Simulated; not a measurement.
**LiF (Griceite, Fm-3m) under uniaxial strain along [001]**

Wanted: the shifts of the zone-centre modes of LiF (Griceite, Fm-3m) with strain.

Calculated with an electronic-structure code; DFT PBE, scalar-relativistic, plane waves, PAW; PAW set soft_1.

Most raw output is cut from this account.

### 1. The structure

The structure is cubic, space group Fm-3m (No. 225). The conventional cell has a = 4.028 Å, b = 4.028 Å, c = 4.028 Å, α = 90.00°, β = 90.00°, γ = 90.00°. Li has 6 F at 2.01 Å nearest. Nearest to F lie 6 Li at 2.01 Å. Farther neighbours and most contacts between anions are not listed.

### 2. Bringing the structure to rest

Harmonic phonons are second derivatives at a point where the forces vanish, and they are wanted at zero stress, so atoms and cell are relaxed first.

input.yaml reads:

```yaml
crystal:
  lattice:
    - [0.0, 2.014, 2.014]
    - [2.014, 0.0, 2.014]
    - [2.014, 2.014, 0.0]
  atoms:
    - { symbol: Li, position: [0.0, 0.0, 0.0] }
    - { symbol: F, position: [0.5, 0.5, 0.5] }
kpoints:
  mp_grid: { grid: [10, 10, 10] }
hamiltonian:
  xc: pbe
  pseudopotentials: { kind: paw, paw: { folder: soft_1 } }
scf:
  occupations: { method: gaussian, width: 0.02 }
output:
  forces: true
  stress: true
  eigenvalues: true
relax:
  adjacent_minimum: "off"
  f_tol: 0.005
  max_steps: 80
  cell: { stress_tol: 0.05 }
```

The run is started by

```console
dft run input.yaml --threads 4 --pin off --max-ram 10240MiB --backend cpu --events-out ev --progress --plain --runs-dir out
```

The job ended after 2.3 s (4 threads of Intel Xeon at 2.70GHz, shared host; peak memory 0.3 GiB; 6 s of CPU time).

The steps of the relaxation:

```csv
step,energy less that of the first step (eV),largest force component (eV/Å),pressure (GPa),volume (Å³)
1,0.0000,0.0000,2.07,16.34
2,-0.0012,0.0000,1.37,16.48
3,-0.0018,0.0000,0.04,16.77
4*,-0.0029,0.0000,0.20,16.77
5,-0.0028,0.0000,0.02,16.81
6*,-0.0030,0.0000,0.02,16.81
```

Relaxation steps marked * repeat the geometry before them on a plane-wave basis chosen anew for their cell, so energy and pressure can jump there.

The run keeps the 48 symmetry operations that it works with, so distortions that break them were not tested.

| conventional cell, symmetrised | before | after | change |
| --- | --- | --- | --- |
| a (Å) | 4.028 | 4.067 | +1.0 % |
| b (Å) | 4.028 | 4.067 | +1.0 % |
| c (Å) | 4.028 | 4.067 | +1.0 % |
| volume (Å³/atom) | 8.17 | 8.41 | +2.9 % |

The relaxed structure:

```xyz
2
Lattice="0.0000 2.0334 2.0334 2.0334 0.0000 2.0334 2.0334 2.0334 0.0000" Properties=species:S:1:pos:R:3 pbc="T T T"
Li    0.0000    0.0000    0.0000
F     2.0334    2.0334    2.0334
```

This step gave:

* pressure: 0.02370 GPa
* gap on the k-mesh: 8.844 eV
* volume per atom: 8.407 Å³

In this step the volume went from 8.17 to 8.41 Å³/atom.

### 3. Tight relaxation

Phonons need small forces and stress, so the relaxation is finished with tight tolerances on 12×12×12 k points.

input.yaml reads:

```yaml
crystal:
  lattice:
    - [0.0, 2.0333783958, 2.0333783958]
    - [2.0333783958, 0.0, 2.0333783958]
    - [2.0333783958, 2.0333783958, 0.0]
  atoms:
    - { symbol: Li, position: [0.0, 0.0, 0.0] }
    - { symbol: F, position: [0.5, 0.5, 0.5] }
kpoints:
  mp_grid: { grid: [12, 12, 12] }
hamiltonian:
  xc: pbe
  pseudopotentials: { kind: paw, paw: { folder: soft_1 } }
scf:
  occupations: { method: fixed }
output:
  forces: true
  stress: true
  eigenvalues: true
  write_density: true
  write_potential: true
  elf: true
  volumetric_format: npy
relax:
  adjacent_minimum: "off"
  f_tol: 0.001
  max_steps: 60
  cell: { stress_tol: 0.01 }
```

The job ended after 1.7 s (4 threads; peak memory 0.32 GiB).

Little changed from the start: no atom moved by 0.005 Å and no cell edge by 0.1 %.

Numbers from this step:

```
pressure          : 0.002529 GPa
gap on the k-mesh : 8.841 eV
volume per atom   : 8.410 Å³
```

Valence density in the ac plane of the conventional cell at fractional y = 0.000, with atoms of Li and F within 0.2 Å of it. It is the smooth field of the valence electrons, not physical close to the nuclei.

Ten even steps from '_' (0 e/Å³) to '@' (13 e/Å³), each cell a mean:
```
==..______::++##==..______::
____________::::..__________
____________________________
____________________________
..________________________..
++::________..::________..==
@@++..______==**::______::##
##==..______::==..______::++
::..______________________::
____________________________
____________________________
____________....____________
::________..==++::________..
**::______::##@@++..______==
```
Columns run along a (4.1 Å), rows up along c (4.1 Å), edges of the conventional cell, whose origin can differ from the input's. Atoms in or near the plane, at fractional coordinates: Li at (0.00, 0.00), Li at (0.50, 0.50), F at (0.50, 0.00), F at (0.00, 0.50).

ELF in the ac plane of the conventional cell at fractional y = 0.000, with atoms of Li and F within 0.2 Å of it. It is the smooth field of the valence electrons, not physical close to the nuclei.

Ten even steps from '0' (0.03) to '9' (0.96), each cell a mean:
```
95026876785027
20015788873002
00002567641000
54200122100135
87620001000478
78740056301687
57850299612786
67850279502687
88730022001578
76410000000256
21001355420012
10004788762000
63016877874005
96127865785029
```
Columns run along a (4.1 Å), rows up along c (4.1 Å), edges of the conventional cell, whose origin can differ from the input's. Atoms in or near the plane, at fractional coordinates: Li at (0.00, 0.00), Li at (0.50, 0.50), F at (0.50, 0.00), F at (0.00, 0.50).

Electrostatic potential energy in the ac plane of the conventional cell at fractional y = 0.000, with atoms of Li and F within 0.2 Å of it. With pseudopotentials it is smooth inside the atoms' cores, unlike the true potential.

Ten even steps from '_' (-41 eV) to '@' (7 eV), each cell a mean:
```
::==##@@@@==____::**@@%%**--
++**%%@@@@%%==--++@@@@@@%%**
%%@@@@@@@@@@@@%%@@@@@@@@@@%%
@@@@@@@@@@@@@@@@@@@@@@@@@@@@
++##@@@@@@%%####%%@@@@@@@@**
..--##@@@@**==--++%%@@@@++::
__..++@@%%++::__--##@@%%--__
__::**@@%%**--::==##@@@@==__
--++@@@@@@%%**++**%%@@@@%%==
%%@@@@@@@@@@%%%%@@@@@@@@@@@@
@@@@@@@@@@@@@@@@@@@@@@@@@@@@
##%%@@@@@@@@**++##@@@@@@%%##
--++%%@@@@++::..--##@@@@**==
__--##@@%%--____..++@@%%++::
```
Columns run along a (4.1 Å; values clipped at the 3rd and 97th percentile), rows up along c (4.1 Å), edges of the conventional cell, whose origin can differ from the input's. Atoms in or near the plane, at fractional coordinates: Li at (0.00, 0.00), Li at (0.50, 0.50), F at (0.50, 0.00), F at (0.00, 0.50).

The forces vanish by symmetry and the pressure is 0.003 GPa, within the tolerances set. The cell now holds 8.41 Å³/atom.

### 4. Zone-centre response at rest

The modes at rest are the reference of the series, and the response to a field gives the dielectric tensor and the Born charges.

input.yaml, the sections that differ from step 3:

```yaml
crystal:
  lattice:
    - [0.0, 2.0336087492, 2.0336087492]
    - [2.0336087492, 0.0, 2.0336087492]
    - [2.0336087492, 2.0336087492, 0.0]
  atoms:
    - { symbol: Li, position: [0.0, 0.0, 0.0] }
    - { symbol: F, position: [0.5, 0.5, 0.5] }
output:
  eigenvalues: true
phonons:
  method: dfpt
  dielectric: true
  rigid_motions: translations
# kpoints, hamiltonian, scf: as in step 3
# relax: removed
```

Wall time 4.4 s (4 threads); peak memory 0.39 GiB.

This step gave:

- sum-rule residual before enforcement: 2.66e-5 eV/Å²
- miss of the charge sum rule: 1.80e-5 e
- point group: m-3m
- highest optical mode at the zone centre (no LO-TO term): 265.8 cm⁻¹
- lowest optical zone-centre mode: 265.8 cm⁻¹
- mean high-frequency dielectric constant: 2.048
- largest Born charge (third of the trace): 1.054 e
- mean static dielectric constant: 11.10
- top of the zone-centre spectrum with the field: 618.6 cm⁻¹

Without the LO-TO term. Patterns of degenerate modes are one choice out of their space. The modes at Γ (shares of kinetic energy by element, %):

```csv
mode,frequency (cm⁻¹),symmetry,Li %,F %
1,0.0,acoustic,27,73
2,0.0,acoustic,27,73
3,0.0,acoustic,27,73
4,265.8,T1u,73,27
5,265.8,T1u,73,27
6,265.8,T1u,73,27
```

Displacements in mode 6 (265.8 cm⁻¹), the largest set to 1:
```
Li1  0.00  0.00  1.00
F2   0.00  0.00 -0.37
```

Optical modes at the zone centre, without and with the macroscopic field of the longitudinal modes; each column is sorted by frequency, so a row need not hold one and the same mode. Modes with and without the field, by row:

| rank among optical modes | no field (cm⁻¹) | q along (1, 0, 0) (cm⁻¹) |
| --- | --- | --- |
| 1 | 265.8 | 265.8 |
| 2 | 265.8 | 265.8 |
| 3 | 265.8 | 618.6 |

Born charge (rows field, columns displacement) (e), principal values of the symmetric part by kind of site:

```csv
atom,atoms with these values,low,middle,high,mean
Li1,1,1.05,1.05,1.05,1.05
F2,1,-1.05,-1.05,-1.05,-1.05
```

In full for Li1:

```
1.05 0.00 0.00
0.00 1.05 0.00
0.00 0.00 1.05
```

High-frequency dielectric tensor:

```
2.05 0.00 0.00
0.00 2.05 0.00
0.00 0.00 2.05
```

Static dielectric tensor (ions relaxed, fixed cell):

```
11.10  0.00  0.00
 0.00 11.10  0.00
 0.00  0.00 11.10
```

Transverse modes. Infrared lines, with heights relative to the strongest:

```
position (cm⁻¹)  label  relative intensity
            266    T1u                 100
```

Before it was imposed, the acoustic sum rule was missed by 2.7e-5 eV/Å² and the charge sum rule by 1.8e-5 e. Small misses are needed for a sound result but don't prove that mesh and cutoff are converged. The lowest optical mode is real, 266 cm⁻¹.

### 5. Relaxation of a member: uniaxial strain of +4 % along [001]

The cell takes a uniaxial strain of +4 % along [001]. The strained length and the angles are held, while the rest of the cell and the atoms relax.

input.yaml, the sections that differ from step 4:

```yaml
crystal:
  lattice:
    - [0.0, 2.0167695552, 2.1149530992]
    - [2.0167695552, 0.0, 2.1149530992]
    - [2.0167695552, 2.0167695552, 0.0]
  atoms:
    - { symbol: Li, position: [0.0, 0.0, 0.0] }
    - { symbol: F, position: [0.5, 0.5, 0.5] }
  conventional_axes: [[-1, 1, 1], [1, -1, 1], [1, 1, -1]]
output:
  forces: true
  stress: true
  eigenvalues: true
relax:
  adjacent_minimum: "off"
  f_tol: 0.001
  max_steps: 60
  cell: { stress_tol: 0.01, fix: [c, angles] }
# kpoints, hamiltonian, scf: as in step 4
# phonons: removed
```

Run time: 4.2 s. Hardware: 4 threads; peak memory 0.34 GiB.

The steps of the relaxation:

```csv
step,energy less that of the first step (eV),largest force component (eV/Å),pressure (GPa),volume (Å³)
1,0.0000,0.0000,-1.18,17.20
2,-0.0001,0.0000,-1.09,17.18
3,-0.0003,0.0000,-0.84,17.12
4*,-0.0001,0.0000,-0.86,17.12
5,-0.0001,0.0000,-0.84,17.12
6*,-0.0001,0.0000,-0.84,17.12
```

Relaxation steps marked * repeat the geometry before them on a plane-wave basis chosen anew for their cell, so energy and pressure can jump there.

Forces are held to the 16 operations that the run works with; a distortion that breaks them can't arise in this run.

```
conventional cell, symmetrised  before  after  change
                         a (Å)   2.852  2.845  -0.3 %
                         b (Å)   2.852  2.845  -0.3 %
                         c (Å)   4.230  4.230  +0.0 %
              volume (Å³/atom)    8.60   8.56  -0.5 %
```

Final coordinates:

```xyz
2
Lattice="0.0000 2.0117 2.1150 2.0117 0.0000 2.1150 2.0117 2.0117 0.0000" Properties=species:S:1:pos:R:3 pbc="T T T"
Li    0.0000    0.0000    0.0000
F     2.0117    2.0117    2.1150
```

This step gave:

| Property | Result |
| --- | --- |
| pressure | -0.8412 GPa |
| gap on the k-mesh | 8.624 eV |
| volume per atom | 8.559 Å³ |

The forces vanish by symmetry.

### 6. Modes of this member: uniaxial strain of +4 % along [001]

The zone-centre modes follow for uniaxial strain of +4 % along [001], with the response to a field.

input.yaml, the sections that differ from step 5:

```yaml
crystal:
  lattice:
    - [0.0, 2.0117101927, 2.1149530992]
    - [2.0117101927, 0.0, 2.1149530992]
    - [2.0117101927, 2.0117101927, 0.0]
  atoms:
    - { symbol: Li, position: [0.0, 0.0, 0.0] }
    - { symbol: F, position: [0.5, 0.5, 0.5] }
output:
  eigenvalues: true
phonons:
  method: dfpt
  dielectric: true
  rigid_motions: translations
# kpoints, hamiltonian, scf: as in step 5
# relax: removed
```

Elapsed: 14 s, on 4 threads; peak memory 0.54 GiB.

Numbers from this step:

| Property | Result |
| --- | --- |
| sum-rule residual before enforcement | 1.23e-4 eV/Å² |
| miss of the charge sum rule | 2.57e-5 e |
| point group | 4/mmm |
| highest optical mode at the zone centre (no LO-TO term) | 298.2 cm⁻¹ |
| lowest optical zone-centre mode | 146.7 cm⁻¹ |
| mean high-frequency dielectric constant | 2.042 |
| largest Born charge (third of the trace) | 1.055 e |
| mean static dielectric constant | 16.44 |
| top of the zone-centre spectrum with the field | 632.1 cm⁻¹ |

Without the LO-TO term. Patterns of degenerate modes are one choice out of their space. Modes at Γ, with each element's share of the kinetic energy:

| mode | frequency (cm⁻¹) | symmetry | Li % | F % |
| --- | --- | --- | --- | --- |
| 1 | 0.0 | acoustic | 27 | 73 |
| 2 | 0.0 | acoustic | 27 | 73 |
| 3 | 0.0 | acoustic | 27 | 73 |
| 4 | 146.7 | A2u | 73 | 27 |
| 5 | 298.2 | Eu | 73 | 27 |
| 6 | 298.2 | Eu | 73 | 27 |

Displacements in mode 4 (146.7 cm⁻¹), the largest set to 1:
```
Li1  0.00  0.00  1.00
F2   0.00  0.00 -0.37
```

Displacements in mode 5 (298.2 cm⁻¹), the largest set to 1:
```
Li1  0.00  1.00  0.00
F2   0.00 -0.37  0.00
```

Transverse modes. Infrared lines, with heights relative to the strongest:

```
position (cm⁻¹)  label  relative intensity
            147    A2u                  49
            298     Eu                 100
```

Without the LO-TO term the lowest optical mode is real, 147 cm⁻¹, and the highest lies at 298.2 cm⁻¹.

For the highest optical mode at the zone centre (no LO-TO term), step 4 gave 266 cm⁻¹; this run, with strain 4 %, gives 298 cm⁻¹ (+12 %).

### 7. A member of the series: uniaxial strain of -4 % along [001]

The cell takes a uniaxial strain of -4 % along [001]. The strained length and the angles are held, while the rest of the cell and the atoms relax.

input.yaml, the sections that differ from step 6:

```yaml
crystal:
  lattice:
    - [0.0, 2.0534522039, 1.9522643992]
    - [2.0534522039, 0.0, 1.9522643992]
    - [2.0534522039, 2.0534522039, 0.0]
  atoms:
    - { symbol: Li, position: [0.0, 0.0, 0.0] }
    - { symbol: F, position: [0.5, 0.5, 0.5] }
  conventional_axes: [[-1, 1, 1], [1, -1, 1], [1, 1, -1]]
output:
  forces: true
  stress: true
  eigenvalues: true
relax:
  adjacent_minimum: "off"
  f_tol: 0.001
  max_steps: 60
  cell: { stress_tol: 0.01, fix: [c, angles] }
# kpoints, hamiltonian, scf: as in step 6
# phonons: removed
```

Run time: 4.7 s. Hardware: 4 threads; peak memory 0.34 GiB; 15 s of CPU time.

(Part 1 of 2 ends here.)

[Logs are printed without paths, hosts, clocks, repeated set-up lines and the standing remarks that a program may print on its own settings, such as how far it seeks lower states.]

[Hosts, paths, dates, database ids (printed as entryN), source tags and the programs' standing remarks are cut or masked in the printed files.]
